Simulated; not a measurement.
# A Hubbard U under G0W0: Cu2O (Cuprite)

Wanted: the sensitivity of G0W0 for Cu2O (Cuprite) to the U on Cu d.

Main program and level: unnamed code; G0W0 on a series of starts, plane waves, PAW.

This is a report of a sequence of runs, with most program output left out.

The database entry behind the starting cell differs from later determinations by our own check (0.1 to 0.3 % short, probably kX units), so it need not match the best structure at ambient conditions.

In doubt: one-shot GW on d or f shells is unsure, so the values of those runs are not to be relied on.

## 1. The structure

It takes space group Pn-3m (No. 224, cubic). Conventional cell: a = 4.260 Å, b = 4.260 Å, c = 4.260 Å, α = 90.00°, β = 90.00°, γ = 90.00°. Nearest to Cu lie 2 O at 1.84 Å. Nearest to O lie 4 Cu at 1.84 Å. Farther neighbours and most contacts between anions are not listed.

The cell and positions come from the Crystallography Open Database and are kept as given unless a step says otherwise. The default PAW set here is soft_2. Its files were made with PBE.

## 2. Start LDA

G0W0 replaces the xc potential by the self-energy, built once from these orbitals. Only a window of levels is corrected, while the sums run over the empty bands that the input names.

This step: G0W0 on LDA, plane waves, PAW.

input.yaml reads:

```yaml
crystal:
  lattice:
    - [4.26, 0.0, 0.0]
    - [0.0, 4.26, 0.0]
    - [0.0, 0.0, 4.26]
  atoms:
    - { symbol: Cu, position: [0.25, 0.25, 0.25] }
    - { symbol: Cu, position: [0.25, 0.75, 0.75] }
    - { symbol: Cu, position: [0.75, 0.75, 0.25] }
    - { symbol: Cu, position: [0.75, 0.25, 0.75] }
    - { symbol: O, position: [0.0, 0.0, 0.0] }
    - { symbol: O, position: [0.5, 0.5, 0.5] }
kpoints:
  mp_grid: { grid: [4, 4, 4] }
hamiltonian:
  xc: lda
scf:
  occupations: { method: fixed }
gw:
  n_empty_bands: 322
  ecut_chi: 150
  qp_bands: [v2, c2]
  qp_kpoints: band_edges
  screening: { model: contour_deformation }
```

Started as:

```console
$ dft run input.yaml --threads 3 --pin off --max-ram 64512MiB --backend cuda --events-out ev --progress --plain --runs-dir out --devices 1 --max-vram 24GiB  # rebuilt from the run's record
```

Wall time 13 s (1 × NVIDIA H100 80GB HBM3 (shared by 3 runs) with 3 threads of AMD EPYC 7R13 (Zen 3), shared host); peak memory 1.4 GiB.

Numbers from this step:

```
bands summed                                 : 366
RPA ε∞ on this mesh (eigenvalues)            : 11.37, 11.37, 11.37
plane waves in the screening matrix          : 341
q-points in the mesh                         : 64
G0W0 gap on the mesh                         : 1.383 eV
k of the valence top                         : 0, 0, 0
k of the conduction bottom                   : 0, 0, 0
starting gap on the mesh                     : 0.5375 eV
Z at the valence top                         : 0.6595
Z at the conduction bottom                   : 0.6769
least direct G0W0 gap on the computed points : 1.383 eV
```

The gap on the mesh goes from 0.54 eV to 1.38 eV, a correction of +0.85 eV. Between the two edge states, bare exchange in place of the xc potential would open the gap by 8.70 eV, and correlation takes back 7.86 eV.

## 3. Start LDA+U(Cu-d,1)

A Hubbard term shifts the chosen shell in the start, and with it the screening and the orbitals.

This step: G0W0 on LDA+U, plane waves, PAW.

input.yaml, as its differences from that of step 2:

```diff
@@ -16,2 +16,3 @@
   xc: lda
+  hubbard: { sites: [{ species: Cu, l: d, u_eff: 1.0 }] }
 scf:
```

Run time: 9.7 s. Hardware: 1 × NVIDIA H100 80GB HBM3 (shared by 3 runs) with 3 threads; peak memory 1.4 GiB; 15 s of CPU time.

Numbers from this step:

| Item | Value |
| --- | --- |
| bands summed | 366 |
| RPA ε∞ on this mesh (eigenvalues) | 9.859, 9.859, 9.859 |
| plane waves in the screening matrix | 341 |
| q-points in the mesh | 64 |
| G0W0 gap on the mesh | 1.467 eV |
| k of the valence top | 0, 0, 0 |
| k of the conduction bottom | 0, 0, 0 |
| starting gap on the mesh | 0.6099 eV |
| Z at the valence top | 0.6708 |
| Z at the conduction bottom | 0.6886 |
| least direct G0W0 gap on the computed points | 1.467 eV |

Against the run with 4×4×4 mesh, 322 empty bands, screening to 150 eV on LDA, the gap moves by +0.08 eV, while the start moved by +0.07 eV.

## 4. Start LDA+U(Cu-d,2)

input.yaml, as its differences from that of step 3:

```diff
@@ -16,3 +16,3 @@
   xc: lda
-  hubbard: { sites: [{ species: Cu, l: d, u_eff: 1.0 }] }
+  hubbard: { sites: [{ species: Cu, l: d, u_eff: 2.0 }] }
 scf:
```

Elapsed: 13 s, on 1 × NVIDIA H100 80GB HBM3 (shared by 3 runs) with 3 threads; peak memory 1.4 GiB.

This step gave:

- bands summed: 366
- RPA ε∞ on this mesh (eigenvalues): 8.804, 8.804, 8.804
- plane waves in the screening matrix: 341
- G0W0 gap on the mesh: 1.545 eV
- k of the valence top: 0, 0, 0
- k of the conduction bottom: 0, 0, 0
- starting gap on the mesh: 0.6783 eV
- least direct G0W0 gap on the computed points: 1.545 eV

Against the run with 4×4×4 mesh, 322 empty bands, screening to 150 eV on LDA+U(Cu-d,1), the gap moves by +0.08 eV, while the start moved by +0.07 eV.

## 5. Start LDA+U(Cu-d,6)

input.yaml, as its differences from that of step 4:

```diff
@@ -16,3 +16,3 @@
   xc: lda
-  hubbard: { sites: [{ species: Cu, l: d, u_eff: 2.0 }] }
+  hubbard: { sites: [{ species: Cu, l: d, u_eff: 6.0 }] }
 scf:
```

Elapsed: 15 s, on 1 × NVIDIA H100 80GB HBM3 (shared by 3 runs) with 3 threads; peak memory 1.4 GiB.

This step gave:

```
bands summed                                 : 366
RPA ε∞ on this mesh (eigenvalues)            : 6.531, 6.531, 6.531
plane waves in the screening matrix          : 341
G0W0 gap on the mesh                         : 1.811 eV
k of the valence top                         : 0, 0, 0
k of the conduction bottom                   : 0, 0, 0
starting gap on the mesh                     : 0.9276 eV
least direct G0W0 gap on the computed points : 1.811 eV
```

Against the run with 4×4×4 mesh, 322 empty bands, screening to 150 eV on LDA+U(Cu-d,2), the gap moves by +0.27 eV, while the start moved by +0.25 eV.

## 6. The series

All with 4×4×4 mesh, 322 empty bands, screening to 150 eV. Times are wall times on 1 × NVIDIA H100 80GB HBM3 (shared by 3 runs) with 3 threads of AMD EPYC 7R13 (Zen 3), shared host, good to a factor of about two.

```tsv
U on Cu d (eV)	starting gap (eV)	G0W0 gap (eV)	shift (eV)	mean RPA ε∞	time
0	0.54	1.38	+0.85	11.37	13 s
1	0.61	1.47	+0.86	9.86	9.7 s
2	0.68	1.54	+0.87	8.80	13 s
6	0.93	1.81	+0.88	6.53	15 s
```

## 7. Results

- LDA: start 0.54 eV, G0W0 1.38 eV
- LDA+U(Cu-d,1): start 0.61 eV, G0W0 1.47 eV
- LDA+U(Cu-d,2): start 0.68 eV, G0W0 1.54 eV
- LDA+U(Cu-d,6): start 0.93 eV, G0W0 1.81 eV
- known limits: not at the basis limit; d shell near the gap, gap tends to lie low; coarse k mesh

What this shows: From 0 to 6 eV the starting gap changes by +0.39 eV and the G0W0 gap by +0.43 eV, while the mean ε∞ goes from 11.37 to 6.53. The correction stays positive over the whole series, so no start here reproduces itself. Bands and cutoff are finite, so the gap is not at the basis limit. The miss can reach some tenths of an eV and take either sign; the mesh is an error of its own. The 4×4×4 mesh is coarse for this cell (its supercell is 17 Å along the shortest edge). The RPA ε∞ on it, from the LDA start, is 11.37; such meshes misread the long-range screening, most where the gap is narrow. A d shell, filled or nearly so, lies near the gap. One-shot GW converges very slowly in bands there, not always from below, and on a semilocal start the gap tends to come out low; starts rich in exact exchange can overshoot instead.

[Paths, hosts, dates, memory and timing lines, banners, echoed tables and standing remarks are left out of the program output.]

[Logs are printed without paths, hosts, clocks, repeated set-up lines and the standing remarks that a program may print on its own settings, such as how far it seeks lower states.]

[Runs of the session that timed out or met a known fault of the program may be left out.]

[Cells called generated may have been cut or substituted from an entry of the Crystallography Open Database or the Materials Project.]

[Hosts, paths, dates, database ids (printed as entryN), source tags and the programs' standing remarks are cut or masked in the printed files.]
